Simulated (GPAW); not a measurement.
Two runs on Li3OBr (Pm-3m).

```
Li Br O
1.0
     3.94864    0.00000    0.00000
     0.00000    3.94864    0.00000
     0.00000    0.00000    3.94864
Li Br O
3 1 1
Direct
  0.50000 0.00000 0.00000
  0.00000 0.00000 0.50000
  0.00000 0.50000 0.00000
  0.50000 0.50000 0.50000
  0.00000 0.00000 0.00000
```

The cell and positions are those that the Materials Project relaxed with its own functionals (PBE, PBE+U or r2SCAN), kept fixed.

The first (GPAW, G0W0 on LDA, PAW, 4×4×4 mesh, 183 bands, screening to 120 eV, Godby-Needs plasmon pole) moved the gap on the mesh from 4.23 eV to 6.26 eV.

**Question.** What gap does the second give (GPAW, one-shot HSE06 on LDA, PAW, 4×4×4 mesh, static)?

6.15 eV, that is −0.11 eV from the first. A hybrid holds a fixed share of exchange, and no screening is computed.

The 4×4×4 mesh is coarse for this cell, which bears on the long-range parts of exchange and screening.

Measured cost of this study's runs, whether or not they are used above (GPAW, Li3BrO, 5 atoms, cutoff 600 eV), all on 4 MPI ranks of Arm Neoverse V2, shared host:

| run | level | k-mesh | bands | screening cutoff | frequencies | wall time |
| --- | --- | --- | --- | --- | --- | --- |
| SCF | LDA | 6×6×6 | – | – | – | 5.3 s |
| states at fixed density | LDA | 4×4×4 | 405 | – | – | 29 s |
| G0W0 | LDA | 4×4×4 | 183 | 120 eV | plasmon pole | 68 s |
| hybrid levels | HSE06 on LDA | 4×4×4 | – | – | – | 3.1 s |

Each time is that of one step. Some steps read the files of earlier runs, which need not all be listed here.

[Paths, hosts, dates, memory and timing lines, banners, echoed tables and standing remarks are left out of the program output.]

[Logs are printed without paths, hosts, clocks, repeated set-up lines and the standing remarks that a program may print on its own settings, such as how far it seeks lower states.]

[Runs of the session that timed out or met a known fault of the program may be left out.]

[Hosts, paths, dates, database ids (printed as entryN), source tags and the programs' standing remarks are cut or masked in the printed files.]
